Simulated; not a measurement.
In doubt: masses and optical values from hybrid runs of this build are listed as unsure (in some of the runs), which bears on the screening that GW takes from such a start.

MgIn2O4 (Fd-3m), computed twice by G0W0.

It takes space group Fd-3m (No. 227, cubic). Conventional cell: a = 9.060 Å, b = 9.060 Å, c = 9.060 Å, α = 90.00°, β = 90.00°, γ = 90.00°. Nearest to Mg lie 4 O at 2.05 Å. In has 6 O at 2.21 Å nearest. O has 1 Mg at 2.05 Å and 3 In at 2.21 Å nearest. Farther neighbours and most contacts between anions are not listed.

```
Mg In O
1.0
     0.00000    4.52984    4.52984
     4.52984    0.00000    4.52984
     4.52984    4.52984    0.00000
Mg In O
2 4 8
Cartesian
  6.7948 6.7948 6.7948
  4.5298 4.5298 4.5298
  1.1325 3.3974 3.3974
  1.1325 1.1325 1.1325
  3.3974 1.1325 3.3974
  3.3974 3.3974 1.1325
  3.3441 3.3441 3.3441
  7.9805 5.6090 5.6090
  5.6090 5.6090 7.9805
  5.6090 7.9805 5.6090
  5.7156 5.7156 3.3441
  5.7156 3.3441 5.7156
  7.9805 7.9805 7.9805
  3.3441 5.7156 5.7156
```

The cell and positions are those that the Materials Project relaxed with its own functionals (PBE, PBE+U or r2SCAN), kept fixed. PAW set soft_2, made with PBE.

The first (start LDA, 4×4×4 mesh, 1019 empty bands, screening to 180 eV, plasmon pole; 1 × NVIDIA H100 80GB HBM3 (shared by 6 runs) with 3 threads of AMD EPYC 7R13 (Zen 3), shared host) gave, on its mesh: starting gap 1.69 eV, G0W0 gap 3.18 eV, RPA ε∞ (mean) 4.07, 1.9 min.

The second gave: starting gap 4.00 eV, G0W0 gap 4.21 eV, RPA ε∞ (mean) 2.98, 3.7 min.

**Question.** What was changed in the input? Choose among start, files, mesh, bands and cutoff, frequency model or another key.

Changed: start from LDA to PBE0 and frequency model from plasmon pole to contour deformation. A jump of this size in the start, with ε∞ moving the other way, marks another functional. Other changes could give like numbers; this is the one that was made.

Limits: not at the basis limit; no spin-orbit coupling.

[Paths, hosts, dates, memory and timing lines, banners, echoed tables and standing remarks are left out of the program output.]

[Logs are printed without paths, hosts, clocks, repeated set-up lines and the standing remarks that a program may print on its own settings, such as how far it seeks lower states.]

[Runs of the session that timed out or met a known fault of the program may be left out.]

[Cells called generated may have been cut or substituted from an entry of the Crystallography Open Database or the Materials Project.]

[Hosts, paths, dates, database ids (printed as entryN), source tags and the programs' standing remarks are cut or masked in the printed files.]
